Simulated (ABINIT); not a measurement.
## Ag3SI (Pm-3m): G0W0 on several meshes in ABINIT

Aim: the GW shift of Ag3SI (Pm-3m) against the k mesh.

Program: ABINIT 10.8.3. Level of theory: PBEsol and many-body steps on it, plane waves. Results are calculated unless marked as measured.

Most raw output is cut from this account.

### 1. Set-up

The structure is cubic, space group Pm-3m (No. 221). Conventional cell: a = 4.890 Å, b = 4.890 Å, c = 4.890 Å, α = 90.00°, β = 90.00°, γ = 90.00°. Nearest to Ag lie 2 S at 2.45 Å and 4 I at 3.46 Å and 8 Ag at 3.46 Å. Nearest to S lie 6 Ag at 2.45 Å. I has 12 Ag at 3.46 Å nearest. Farther neighbours and most contacts between anions are not listed.

The cell and positions come from the Crystallography Open Database and are kept as given unless a step says otherwise. Spin-orbit coupling is left out unless a step names it.

### 2. Empty states on the mesh, 2×2×2 mesh, 246 bands

This step: ABINIT 10.8.3; DFT, PBEsol, plane waves, norm-conserving pseudopotentials.

The sums over transitions need many empty states on a uniform mesh; this step solves for them.

Contents of run.abi:

```
acell 3*1.0 Angstrom
rprim 
  4.890000000000 0.000000000000 0.000000000000
  0.000000000000 4.890000000000 0.000000000000
  0.000000000000 0.000000000000 4.890000000000
ntypat 3
znucl 47 16 53
natom 5
typat 1 1 1 2 3
xred 
  0.500000000000 0.500000000000 0.000000000000
  0.000000000000 0.500000000000 0.500000000000
  0.500000000000 0.000000000000 0.500000000000
  0.500000000000 0.500000000000 0.500000000000
  0.000000000000 0.000000000000 0.000000000000
pp_dirpath "pseudos"
pseudos "Ag.upf, S.upf, I.upf"
ecut 37
ngkpt 2 2 2
nshiftk 1
shiftk 0 0 0
kptopt 1
chksymbreak 0
iscf -2
irdden 1
istwfk *1
nband 246
nbdbuf 22
tolwfr 1e-09
nstep 60
prtvol 0
indata_prefix "in"
outdata_prefix "out"
tmpdata_prefix "tmp"
```

Run with:

```bash
$ OMP_NUM_THREADS=1 mpirun -n 4 abinit run.abi > log
```

Run time: 3.5 min. Hardware: 4 MPI ranks of Intel Xeon Platinum 8175M at 2.50GHz (Skylake/Cascade Lake), shared host; peak memory 0.58 GiB.

Numbers from this step:

```yaml
gap: 0.6743 eV
k_of_the_valence_top: 0.5, 0.5, 0
k_of_the_conduction_bottom: 0, 0, 0
least_direct_gap: 0.9045 eV
k_points_computed: 4
lowest_point_of_the_top_converged_band_above_the_valence_top: 72.2383 eV
```

On this mesh the gap is 0.674 eV.

The density comes from a self-consistent run that is not shown.

### 3. Screening, 2×2×2 mesh, 112 bands, screening to 114.3 eV

The RPA dielectric matrix is built and inverted for each q.

This step: RPA screening on PBEsol, plane waves, norm-conserving pseudopotentials.

run.abi, as its differences from that of step 2:

```diff
@@ -23,10 +23,11 @@
 chksymbreak 0
-iscf -2
-irdden 1
 istwfk *1
-nband 246
-nbdbuf 22
-tolwfr 1e-09
-nstep 60
-prtvol 0
+occopt 1
+irdwfk 1
+optdriver 3
+nband 112
+ecuteps 4.2
+inclvkb 2
+awtr 1
+symchi 1
 indata_prefix "in"
```

Wall time 60 s (4 MPI ranks); peak memory 1.2 GiB; 4 min of CPU time.

Numbers from this step:

```
ε∞ with local fields, on this mesh, along the program's q direction : 22.47
the same without local fields                                       : 24.07
plasma frequency                                                    : 28.73 eV
plane waves in the screening matrix                                 : 341
```

Local fields lower ε∞ by 7 %. On a Γ-centred mesh this coarse the value itself is usually too large, while a short band sum pulls it down.

### 4. 2×2×2

The self-energy is evaluated for the states that the input lists, and the levels follow from it, in one-shot runs by the linearised quasiparticle equation.

This step: G0W0 on PBEsol, plane waves, norm-conserving pseudopotentials.

run.abi, as its differences from that of step 3:

```diff
@@ -26,8 +26,17 @@
 irdwfk 1
-optdriver 3
+optdriver 4
 nband 112
+gwcalctyp 0
+ecutsigx 37
+symsigma 1
+nkptgw 2
+kptgw 
+  0.5000000000 0.5000000000 0.0000000000
+  0.0000000000 0.0000000000 0.0000000000
+bdgw 
+  34 37
+  33 38
 ecuteps 4.2
-inclvkb 2
-awtr 1
-symchi 1
+irdscr 1
+ppmodel 1
 indata_prefix "in"
```

Run time: 24 s. Hardware: 4 MPI ranks; peak memory 1.2 GiB.

Numbers from this step:

```
G0W0 gap on the points computed              : 1.377 eV
starting gap on the mesh                     : 0.6743 eV
k of the valence top                         : 0.5, 0.5, 0
k of the conduction bottom                   : 0, 0, 0
Z at the valence top                         : 0.79
Z at the conduction bottom                   : 0.8
least direct G0W0 gap on the computed points : 1.599 eV
```

The gap on the mesh goes from 0.67 eV to 1.38 eV, a correction of +0.70 eV.

### 5. Empty states on the mesh, 4×4×4 mesh, 122 bands

This step: DFT, PBEsol, plane waves, norm-conserving pseudopotentials.

run.abi, as its differences from that of step 4:

```diff
@@ -18,3 +18,3 @@
 ecut 37
-ngkpt 2 2 2
+ngkpt 4 4 4
 nshiftk 1
@@ -23,20 +23,10 @@
 chksymbreak 0
+iscf -2
+irdden 1
 istwfk *1
-occopt 1
-irdwfk 1
-optdriver 4
-nband 112
-gwcalctyp 0
-ecutsigx 37
-symsigma 1
-nkptgw 2
-kptgw 
-  0.5000000000 0.5000000000 0.0000000000
-  0.0000000000 0.0000000000 0.0000000000
-bdgw 
-  34 37
-  33 38
-ecuteps 4.2
-irdscr 1
-ppmodel 1
+nband 122
+nbdbuf 10
+tolwfr 1e-09
+nstep 60
+prtvol 0
 indata_prefix "in"
```

It took 3.7 min on 4 MPI ranks; peak memory 0.54 GiB; 15 min of CPU time.

Numbers from this step:

```
gap                                                           : 0.6743 eV
k of the valence top                                          : 0.5, 0.5, 0
k of the conduction bottom                                    : 0, 0, 0
least direct gap                                              : 0.9045 eV
k points computed                                             : 10
lowest point of the top converged band, above the valence top : 37.00 eV
```

On this mesh the gap is 0.674 eV.

### 6. Screening, 4×4×4 mesh, 112 bands, screening to 114.3 eV

This step: RPA screening on PBEsol, plane waves, norm-conserving pseudopotentials.

run.abi, as its differences from that of step 5:

```diff
@@ -23,10 +23,11 @@
 chksymbreak 0
-iscf -2
-irdden 1
 istwfk *1
-nband 122
-nbdbuf 10
-tolwfr 1e-09
-nstep 60
-prtvol 0
+occopt 1
+irdwfk 1
+optdriver 3
+nband 112
+ecuteps 4.2
+inclvkb 2
+awtr 1
+symchi 1
 indata_prefix "in"
```

Elapsed: 5.9 min, on 4 MPI ranks; peak memory 2.4 GiB; 23 min of CPU time.

Numbers from this step:

| Item | Value |
| --- | --- |
| ε∞ with local fields, on this mesh, along the program's q direction | 9.367 |
| the same without local fields | 10.10 |
| plasma frequency | 28.73 eV |
| plane waves in the screening matrix | 341 |

### 7. 4×4×4

This step: G0W0 on PBEsol, plane waves, norm-conserving pseudopotentials.

run.abi, as its differences from that of step 6:

```diff
@@ -26,8 +26,17 @@
 irdwfk 1
-optdriver 3
+optdriver 4
 nband 112
+gwcalctyp 0
+ecutsigx 37
+symsigma 1
+nkptgw 2
+kptgw 
+  0.5000000000 0.5000000000 0.0000000000
+  0.0000000000 0.0000000000 0.0000000000
+bdgw 
+  34 37
+  33 38
 ecuteps 4.2
-inclvkb 2
-awtr 1
-symchi 1
+irdscr 1
+ppmodel 1
 indata_prefix "in"
```

It took 37 s on 4 MPI ranks; peak memory 2.2 GiB; 2.5 min of CPU time.

Numbers from this step:

```
G0W0 gap on the points computed              : 1.568 eV
starting gap on the mesh                     : 0.6743 eV
k of the valence top                         : 0.5, 0.5, 0
k of the conduction bottom                   : 0, 0, 0
Z at the valence top                         : 0.792
Z at the conduction bottom                   : 0.805
least direct G0W0 gap on the computed points : 1.809 eV
```

Against G0W0 in ABINIT (2×2×2 mesh, 112 bands, screening to 114.3 eV, Godby-Needs plasmon pole), the gap moves by +0.191 eV.

### 8. Side by side

Times are wall times on 4 MPI ranks of Intel Xeon Platinum 8175M at 2.50GHz (Skylake/Cascade Lake), shared host, good to a factor of about two. A run's time includes the screening step that it read.

```tsv
run	mesh	bands	screening cutoff (eV)	DFT gap (eV)	gap on the mesh (eV)	direct (eV)	ε∞ used	time
2×2×2	2×2×2	112	114.3	0.674	1.377	1.599	22.47	85 s
4×4×4	4×4×4	112	114.3	0.674	1.568	1.809	9.37	6.5 min
```

### 9. Results

| Quantity | Value |
| --- | --- |
| 2×2×2 | 1.377 eV |
| 4×4×4 | 1.568 eV |
| known limits | not at the basis limit; d shell near the gap, gap tends to lie low; no spin-orbit coupling; coarse k mesh |

**Reading.** 4×4×4: +0.191 eV against 2×2×2. Bands and cutoff are finite, so the gap is not at the basis limit. The miss can reach some tenths of an eV and take either sign; the mesh is an error of its own. In the G0W0 runs levels were corrected at 2 k points alone, so a gap called «on the mesh» is the least over those, and an edge elsewhere would be missed. The 2×2×2 mesh is coarse for this cell, which bears on the long-range parts of exchange and screening. A d shell, filled or nearly so, lies near the gap. One-shot GW converges very slowly in bands there, not always from below, and on a semilocal start the gap tends to come out low; starts rich in exact exchange can overshoot instead. The many-body steps are scalar-relativistic: spin-orbit coupling is not in them.

[Paths, hosts, dates, memory and timing lines, banners, echoed tables and standing remarks are left out of the program output.]

[Logs are printed without paths, hosts, clocks, repeated set-up lines and the standing remarks that a program may print on its own settings, such as how far it seeks lower states.]

[Runs of the session that timed out or met a known fault of the program may be left out.]

[Hosts, paths, dates, database ids (printed as entryN), source tags and the programs' standing remarks are cut or masked in the printed files.]

[G0W0 gaps are taken among the corrected bands and points alone; a level outside them can change the order at an edge.]

[Where the unnamed code stands beside ABINIT at settings called matched, ABINIT's density can come from a denser mesh and the files from another edition; pairs whose starting gaps differed by over 0.03 eV were left out, so agreement reads better than it is.]
